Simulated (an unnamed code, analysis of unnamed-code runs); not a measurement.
# Ag2S(011): segregation of V_Ag

How does the energy of V_Ag change with depth under the (011) face of Ag2S? Model: a cell of 48 host atoms with 1 Ag taken out, a symmetric slab with vacuum.

Calculated with the unnamed code; plane-wave PAW DFT, PBEsol; a slab with vacuum, neutral defects.

**1. The structure**

The cell holds 47 atoms: 31 Ag and 16 S. Cell: a = 8.722 Å, b = 10.745 Å, c = 23.000 Å, α = 90.0°, β = 90.0°, γ = 81.9°. It derives from Ag2S (space group P2_1/c), repeated 2×1×1. Vacuum lies along c. Nearest the centre at fractional (0.288, 0.841, 0.621): S41 at 2.43 Å, S17 at 2.49 Å, Ag10 at 2.78 Å, Ag24 at 2.83 Å, Ag2 at 2.99 Å, S19 at 2.99 Å, Ag1 at 3.08 Å, Ag4 at 3.65 Å.

Coordinates:

```xyz
47
Lattice="8.7223 0.0000 0.0000 1.5219 10.6368 0.0000 0.0000 0.0000 23.0000" Properties=species:S:1:pos:R:3
Ag    1.2191    7.3009   13.8725
Ag    2.1226   -0.3859   11.5987
Ag    4.3163    2.8466    8.7530
Ag    5.6682    7.9605   11.3048
Ag    0.1408    6.4750    7.5520
Ag    0.4907    2.0106   12.3428
Ag    3.0479    2.4426   14.1502
Ag    1.8186    9.0016    7.5171
Ag    2.9090    5.8266    7.8941
Ag    3.5273    0.2464   15.8211
Ag    5.0948    2.5337   16.4818
Ag    3.8840    8.2568    9.1602
Ag    1.9062    4.0882   10.9177
Ag    2.6018    0.4310    8.6514
Ag    3.3621    5.2903   13.0796
S    -0.0607    4.7875    9.4209
S     6.0910    8.8607   15.2454
S     2.7393    2.3620   16.5422
S     3.2502    7.8459   11.5532
S     5.7219    4.8383   12.8803
S     4.7522    0.8101    7.6779
S     2.0934    7.1746    6.0582
S     2.9182    1.8996   11.8485
Ag    5.7071    6.8686   14.0416
Ag    4.8314    0.1888   11.3331
Ag    9.1007    2.4727    9.0927
Ag    9.5218   10.2176   11.5470
Ag    4.4424    7.6468    6.4684
Ag    5.5593    1.1818   13.9603
Ag    6.7614    3.7299   14.6687
Ag    6.6166    9.3189    8.8953
Ag    5.8149    6.2546    8.6486
Ag    7.9836    0.7724   15.3938
Ag    9.4390    3.4085   15.2749
Ag   10.1208    6.8743   10.1496
Ag    7.5761    9.0163   13.3039
Ag    6.4927    4.0700   10.4231
Ag    6.5415    1.2007    9.3588
Ag    7.8076    6.1392   12.1056
S     4.0787    4.9128    9.7783
S    10.2145    9.6674   13.9930
S     7.4730    2.6545   16.6947
S     8.0106    8.3061   10.8051
S     9.7139    4.9815   13.3854
S     8.9907    0.0837    9.1498
S     6.7637    7.7068    6.9768
S     6.8038    1.8817   11.8530
```

The cell's shortest repeat is 8.7 Å.

**2. The clean slab**

The slab is cut stoichiometric, symmetric and without a dipole, at the in-plane lattice of the database's bulk structure, and all its atoms relax. Miller indices refer to pymatgen's conventional standard cell, whose axes can be ordered otherwise than in the space-group symbol.

slab/input.yaml reads:

```yaml
crystal:
  lattice:
    - [4.361136, 0.0, 0.0]
    - [1.521925, 10.636779, 0.0]
    - [0.0, 0.0, 23.0]
  atoms:
    - { symbol: Ag, position: [0.1011395, 0.5926199, 0.6653025] }
    - { symbol: Ag, position: [0.2701242, 0.1083875, 0.4341832] }
    - { symbol: Ag, position: [0.8849521, 0.3127747, 0.3346975] }
    - { symbol: Ag, position: [0.7159673, 0.7970071, 0.5658168] }
    - { symbol: Ag, position: [0.3215261, 0.5324901, 0.3266883] }
    - { symbol: Ag, position: [0.1525413, 0.0167225, 0.5578076] }
    - { symbol: Ag, position: [0.2129888, 0.3055422, 0.5698905] }
    - { symbol: Ag, position: [0.3819735, 0.8213097, 0.3387712] }
    - { symbol: Ag, position: [0.7731028, 0.5998524, 0.4301095] }
    - { symbol: Ag, position: [0.604118, 0.0840848, 0.6612288] }
    - { symbol: Ag, position: [0.6645655, 0.3729045, 0.6733117] }
    - { symbol: Ag, position: [0.8335502, 0.8886721, 0.4421924] }
    - { symbol: Ag, position: [0.5487945, 0.8140131, 0.6997014] }
    - { symbol: Ag, position: [0.7177792, 0.3297807, 0.4685821] }
    - { symbol: Ag, position: [0.4372971, 0.0913814, 0.3002986] }
    - { symbol: Ag, position: [0.2683123, 0.5756139, 0.5314179] }
    - { symbol: S, position: [0.155938, 0.4105862, 0.412823] }
    - { symbol: S, position: [0.9869532, 0.8948187, 0.6439423] }
    - { symbol: S, position: [0.2411513, 0.2498477, 0.7089048] }
    - { symbol: S, position: [0.4101361, 0.7656153, 0.4777855] }
    - { symbol: S, position: [0.8301536, 0.4948083, 0.587177] }
    - { symbol: S, position: [0.9991383, 0.0105759, 0.3560577] }
    - { symbol: S, position: [0.7449402, 0.6555468, 0.2910952] }
    - { symbol: S, position: [0.5759555, 0.1397792, 0.5222145] }
basis:
  ecutwfc: 420
  xc_grid: 2
hamiltonian:
  xc: pbesol
  pseudopotentials: { kind: paw, paw: { folder: soft_1 }, xc_functional: pbe }
kpoints:
  mp_grid: { grid: [2, 1, 1] }
scf:
  occupations: { method: fermi_dirac, width: 0.01 }
  max_iter: 100
relax:
  f_tol: 0.01
  max_steps: 100
  random_displacement: { amplitude: 0.03, seed: 1926 }
output:
  forces: true
  eigenvalues: true
```

The run is started by

```console
$ dft run input.yaml --threads 32 --pin off --max-ram 84787MiB --backend cuda --events-out ev --progress --plain --runs-dir out --max-vram 78GiB
```

Numbers of over 12 decimals in the logs are rounded to 6 here.

What it wrote:

```text
[... repeated set-up lines and file paths are left out, and long positions are rounded to six places ...]
[...]
Engine: dft, aarch64-unknown-linux-gnu
[...]
Pseudopotential: Ag, paw, valence charge 19, recommended cutoff 420 eV (normal), soft_1/Ag.paw
Pseudopotential: S, paw, valence charge 6, recommended cutoff 420 eV (normal), soft_1/S.paw
Functional definition: PBEsol
[...]
Crystal: 24 atoms, lattice volume = 1066.934 Å³
Basis set: ecut = 420 eV, 20875 PW (Γ), exchange–correlation on 60×144×320 points (8 copies of the dense FFT grid, shifted against one another)
Bands: 212, of which v1, the nominal top of the filled ones, is band 176 counted from 1 (175 counted from 0)
[...]
k-points: 2
[...]
Functional: x = pbesol(κ = 0.804, μ = 0.123457), c = pbesol(β = 0.046)
[...]
SCF 2 converged in 8 iterations: F = -127429.945905 eV  dr2 = 1.53e-5
[...]
relax step   7: F+E_penalty+E_count = -127431.84874437 eV  Δ(F+E_penalty+E_count) = -9.823e-2 eV  max|allowed force component| = 1.075e-1 eV/Å  Δτ_max = 0.1901 Å  (7 SCF iters, dr2 threshold 3.93e-5 e [...]
[...]
relax step  10: F+E_penalty+E_count = -127431.99655489 eV  Δ(F+E_penalty+E_count) = -2.984e-2 eV  max|allowed force component| = 1.012e-1 eV/Å  Δτ_max = 0.1953 Å  (8 SCF iters, dr2 threshold 2.35e-6 e [...]
[...]
relax step  16: F+E_penalty+E_count = -127432.01749526 eV  Δ(F+E_penalty+E_count) = -1.858e-4 eV  max|allowed force component| = 4.259e-3 eV/Å  Δτ_max = 0.0129 Å  (9 SCF iters, accepted)
[...]
SCF converged after 8 iterations
[...]
--- Relaxed structure (17 steps of the walk, 17 accepted, 0 SCFs on fresh bases) ---
[...]
```

Run time: 8.6 s. Hardware: 1 × NVIDIA GB200 with 32 threads of Arm Neoverse V2, shared host; peak memory 1.2 GiB; 30 s of CPU time.

Relaxation path:

```tsv
step	energy less that of the first step (eV)	largest force component (eV/Å)
1	0.0000	1.0156
2	-0.8870	0.7301
3	-1.6178	0.4493
4	-2.1984	0.2717
5	-2.5216	0.2354
6	-2.6916	0.2288
7	-2.7898	0.1075
8	-2.8487	0.1018
9	-2.9078	0.0703
10	-2.9376	0.1012
11	-2.9506	0.0553
12	-2.9563	0.0263
13	-2.9576	0.0115
14	-2.9581	0.0083
15	-2.9584	0.0086
16	-2.9586	0.0043
17	-2.9588	0.0045
```

The atoms that moved most (Å, from the sites as typed, ahead of the random displacement, the mean shift of all atoms taken out):

```tsv
atom	dx	dy	dz	length
Ag1	-0.307	0.963	-1.092	1.489
Ag3	0.307	-0.963	1.092	1.488
Ag4	-0.175	0.860	-0.345	0.943
Ag2	0.175	-0.860	0.345	0.943
Ag15	0.365	0.045	0.749	0.834
Ag13	-0.365	-0.045	-0.748	0.834
S23	-0.237	-0.356	0.450	0.621
S19	0.238	0.356	-0.449	0.620
```

Final coordinates:

```xyz
24
Lattice="4.3611 0.0000 0.0000 1.5219 10.6368 0.0000 0.0000 0.0000 23.0000" Properties=species:S:1:pos:R:3
Ag    1.0377    7.2727   14.2075
Ag    1.5200    0.2987   10.3290
Ag    4.6447    2.3692    8.7880
Ag    4.1624    9.3432   12.6667
Ag    1.9094    5.7248    7.8655
Ag    0.5727    0.6807   13.1074
Ag    1.6440    3.3647   13.2930
Ag    3.2368    8.7859    7.6343
Ag    4.0389    6.2772    9.7032
Ag    2.4461    0.8559   15.3622
Ag    3.7735    3.9169   15.1308
Ag    5.1100    8.9611    9.8889
Ag    3.2698    8.6196   15.3427
Ag    3.5322    3.6802   11.0710
Ag    2.4129    1.0223    7.6534
Ag    2.1505    5.9615   11.9249
S     1.2482    4.2933    9.7502
S     5.4878    9.6806   14.8281
S     1.6716    3.0190   15.8536
S     2.9130    8.1251   10.9936
S     4.4344    5.3484   13.2458
S     4.5560   -0.0393    8.1684
S     4.0113    6.6227    7.1434
S     2.7696    1.5166   12.0019
```

With the common shift taken out, atoms move by up to 1.49 Å from the bulk-cut sites, and by up to 1.09 Å along the normal.

On a dense mesh the slab's energy differs by 37 meV an atom, so the supercells take one more k-point along each vector.

**3. Does the supercell reconstruct?**

The clean supercell is relaxed from displaced atoms, since a reconstruction that only the larger cell allows would otherwise be counted to the defect.

pristine.relax/input.yaml reads:

```yaml
crystal:
  lattice:
    - [8.722272, 0.0, 0.0]
    - [1.521925, 10.636779, 0.0]
    - [0.0, 0.0, 23.0]
  atoms:
    - { symbol: Ag, position: [-0.00033453, 0.68372786, 0.6177192] }
    - { symbol: Ag, position: [0.16937193, 0.02808256, 0.44908563] }
    - { symbol: Ag, position: [0.49364827, 0.2227391, 0.38208815] }
    - { symbol: Ag, position: [0.32394365, 0.87838434, 0.55072723] }
[... 38 atom lines left out ...]
    - { symbol: S, position: [0.64211941, 0.28383001, 0.68928719] }
    - { symbol: S, position: [0.70068196, 0.76387214, 0.47798264] }
    - { symbol: S, position: [0.92066847, 0.50282109, 0.57590228] }
    - { symbol: S, position: [1.02298803, -0.00369051, 0.35514734] }
    - { symbol: S, position: [0.85124841, 0.62262706, 0.31058173] }
    - { symbol: S, position: [0.79265201, 0.14257828, 0.52182216] }
basis:
  ecutwfc: 420
  xc_grid: 2
hamiltonian:
  xc: pbesol
  pseudopotentials: { kind: paw, paw: { folder: soft_1 }, xc_functional: pbe }
kpoints:
  mp_grid: { grid: [2, 2, 1] }
scf:
  occupations: { method: fermi_dirac, width: 0.01 }
  max_iter: 80
output:
  forces: true
relax:
  f_tol: 0.015
  max_steps: 80
  random_displacement: { amplitude: 0.05, seed: 1935 }
```

What it wrote:

```text
[...]
Crystal: 48 atoms, lattice volume = 2133.868 Å³
Basis set: ecut = 420 eV, 41711 PW (Γ), exchange–correlation on 120×144×320 points (8 copies of the dense FFT grid, shifted against one another)
Bands: 423, of which v1, the nominal top of the filled ones, is band 352 counted from 1 (351 counted from 0)
[...]
k-points: 4
[...]
SCF 2 converged in 7 iterations: F = -254865.970825 eV  dr2 = 4.06e-6
[...]
SCF 4 converged in 8 iterations: F = -254866.537126 eV  dr2 = 2.38e-6
[...]
relax step   4: F+E_penalty+E_count = -254866.53712622 eV  Δ(F+E_penalty+E_count) = -1.838e-1 eV  max|allowed force component| = 1.426e-1 eV/Å  Δτ_max = 0.1970 Å  (8 SCF iters, dr2 threshold 2.69e-6 e [...]
[...]
relax step  15: F+E_penalty+E_count = -254867.84223769 eV  Δ(F+E_penalty+E_count) = -1.586e-1 eV  max|allowed force component| = 1.848e-1 eV/Å  Δτ_max = 0.1946 Å  (6 SCF iters, dr2 threshold 4.50e-5 e [...]
[...]
relax step  59: F+E_penalty+E_count = -254869.93173945 eV  Δ(F+E_penalty+E_count) = -2.082e-2 eV  max|allowed force component| = 5.521e-2 eV/Å  Δτ_max = 0.2000 Å  (8 SCF iters, dr2 threshold 9.02e-7 e [...]
[...]
SCF 65 converged in 7 iterations: F = -254869.948729 eV  dr2 = 6.43e-8
[...]
--- Relaxed structure (67 steps of the walk, 65 accepted, 0 SCFs on fresh bases) ---
[...]
```

Elapsed: 76 s, on 1 × NVIDIA GB200 with 32 threads; peak memory 1.6 GiB; 4.9 min of CPU time.

Atoms end at most 3.00 Å from the small cell's positions: the larger cell lets the slab distort, and the defects are built on the new structure.

**4. The defect, layer by layer**

Each layer's defect is relaxed from random displacements. Layer 1 is shown in full.

layer1_M1.relax/input.yaml reads:

```yaml
crystal:
  lattice:
    - [8.722272, 0.0, 0.0]
    - [1.521925, 10.636779, 0.0]
    - [0.0, 0.0, 23.0]
  atoms:
    - { symbol: Ag, position: [0.02000156, 0.68638247, 0.60315319] }
    - { symbol: Ag, position: [0.24968089, -0.03628069, 0.50429152] }
    - { symbol: Ag, position: [0.4481688, 0.26761989, 0.38056537] }
    - { symbol: Ag, position: [0.51927417, 0.74839034, 0.49151298] }
    - { symbol: Ag, position: [-0.09007319, 0.60873371, 0.32834671] }
    - { symbol: Ag, position: [0.0232802, 0.189023, 0.53664541] }
    - { symbol: Ag, position: [0.30937348, 0.22963942, 0.61522774] }
    - { symbol: Ag, position: [0.06083898, 0.84627563, 0.32682985] }
    - { symbol: Ag, position: [0.23793948, 0.5477777, 0.34322094] }
    - { symbol: Ag, position: [0.40036133, 0.02316595, 0.68787315] }
    - { symbol: Ag, position: [0.54255283, 0.23819927, 0.7166006] }
    - { symbol: Ag, position: [0.30985468, 0.77625005, 0.39827111] }
    - { symbol: Ag, position: [0.15148222, 0.38434982, 0.47468074] }
    - { symbol: Ag, position: [0.29122319, 0.04051815, 0.37614869] }
    - { symbol: Ag, position: [0.29867481, 0.49735812, 0.56867976] }
    - { symbol: S, position: [-0.08549879, 0.45009246, 0.4096042] }
    - { symbol: S, position: [0.55297609, 0.83302788, 0.66284349] }
    - { symbol: S, position: [0.27530779, 0.22206316, 0.71922607] }
    - { symbol: S, position: [0.24393009, 0.73761796, 0.50231256] }
    - { symbol: S, position: [0.5766375, 0.45486367, 0.56001141] }
    - { symbol: S, position: [0.53154229, 0.07616182, 0.33382047] }
    - { symbol: S, position: [0.1223144, 0.67450536, 0.26339964] }
    - { symbol: S, position: [0.30340759, 0.17859022, 0.51515173] }
    - { symbol: Ag, position: [0.54163555, 0.64574288, 0.61050484] }
    - { symbol: Ag, position: [0.55082405, 0.01774699, 0.49274265] }
    - { symbol: Ag, position: [1.00282596, 0.23247053, 0.3953328] }
    - { symbol: Ag, position: [0.92405214, 0.96059551, 0.50204145] }
    - { symbol: Ag, position: [0.38387196, 0.71890642, 0.28123304] }
    - { symbol: Ag, position: [0.61797709, 0.11110404, 0.60696765] }
    - { symbol: Ag, position: [0.71399935, 0.35066278, 0.63777] }
    - { symbol: Ag, position: [0.60571481, 0.87610594, 0.38675118] }
    - { symbol: Ag, position: [0.5640673, 0.58802032, 0.37602702] }
    - { symbol: Ag, position: [0.90264044, 0.07261801, 0.66929778] }
    - { symbol: Ag, position: [1.02625958, 0.32044874, 0.66412599] }
    - { symbol: Ag, position: [1.04757441, 0.64627261, 0.44128539] }
    - { symbol: Ag, position: [0.72069267, 0.84765321, 0.57843006] }
    - { symbol: Ag, position: [0.67762194, 0.38263242, 0.45317914] }
    - { symbol: Ag, position: [0.73027839, 0.11288335, 0.40690495] }
    - { symbol: Ag, position: [0.79442025, 0.57716863, 0.5263322] }
    - { symbol: S, position: [0.38702372, 0.46187248, 0.42514372] }
    - { symbol: S, position: [1.01249914, 0.90886636, 0.60839176] }
    - { symbol: S, position: [0.81322494, 0.24956067, 0.7258578] }
    - { symbol: S, position: [0.78215021, 0.78088816, 0.46978674] }
    - { symbol: S, position: [1.03197462, 0.46833112, 0.58197428] }
    - { symbol: S, position: [1.02940211, 0.00786476, 0.39781793] }
    - { symbol: S, position: [0.64903101, 0.72454382, 0.30334088] }
    - { symbol: S, position: [0.74918038, 0.17690232, 0.5153498] }
basis:
  ecutwfc: 420
  xc_grid: 2
hamiltonian:
  xc: pbesol
  pseudopotentials: { kind: paw, paw: { folder: soft_1 }, xc_functional: pbe }
kpoints:
  mp_grid: { grid: [2, 2, 1] }
magnetization:
  spin_polarized: true
  initial_magnetization: 1
  spin_locking: { lock_magnetization: hard }
scf:
  occupations: { method: fermi_dirac, width: 0.01 }
  max_iter: 100
output:
  forces: true
relax:
  f_tol: 0.03
  max_steps: 90
  random_displacement: { amplitude: 0.05, seed: 1927 }
```

What it wrote:

```text
[...]
Crystal: 47 atoms, lattice volume = 2133.868 Å³
Basis set: ecut = 420 eV, 41711 PW (Γ), exchange–correlation on 120×144×320 points (8 copies of the dense FFT grid, shifted against one another)
Bands: 412, of which v1, the nominal top of the filled ones, is band 343 counted from 1 (342 counted from 0)
[...]
k-points: 4
[...]
SCF 1 converged in 11 iterations: F = -247346.444606 eV  dr2 = 5.95e-6
[...]
relax step   1: F+E_penalty+E_count = -247346.44460587 eV  Δ(F+E_penalty+E_count) = +0.000e0 eV  max|allowed force component| = 1.090e0 eV/Å  Δτ_max = 0.0000 Å  (11 SCF iters, dr2 threshold 2.25e-5 eV [...]
[...]
SCF 2 converged in 7 iterations: F = -247346.859945 eV  dr2 = 1.22e-5
[...]
relax step   3: F+E_penalty+E_count = -247346.99014317 eV  Δ(F+E_penalty+E_count) = -1.302e-1 eV  max|allowed force component| = 1.027e-1 eV/Å  Δτ_max = 0.2000 Å  (8 SCF iters, dr2 threshold 8.35e-6 e [...]
[...]
SCF 8 converged in 4 iterations: F = -247347.054114 eV  dr2 = 4.40e-8
[...]
SCF 10 converged in 17 iterations: F = -247347.059188 eV  dr2 = 1.09e-8
[...]
SCF 11 converged in 9 iterations: F = -247347.061526 eV  dr2 = 8.64e-8
[...]
SCF converged after 9 iterations
[...]
--- Relaxed structure (11 steps of the walk, 11 accepted, 0 SCFs on fresh bases) ---
[...]
```

It took 34 s on 1 × NVIDIA GB200 with 32 threads; peak memory 1.8 GiB; 2.7 min of CPU time.

(Part 1 of 2 ends here.)

[Logs are printed without paths, hosts, clocks, repeated set-up lines and the standing remarks that a program may print on its own settings, such as how far it seeks lower states.]

[Hosts, paths, dates, database ids (printed as entryN), source tags and the programs' standing remarks are cut or masked in the printed files.]

[Maps of the electrostatic potential energy from the unnamed code leave out the sawtooth potential of an applied field or a dipole correction, so their vacuum need not be flat.]
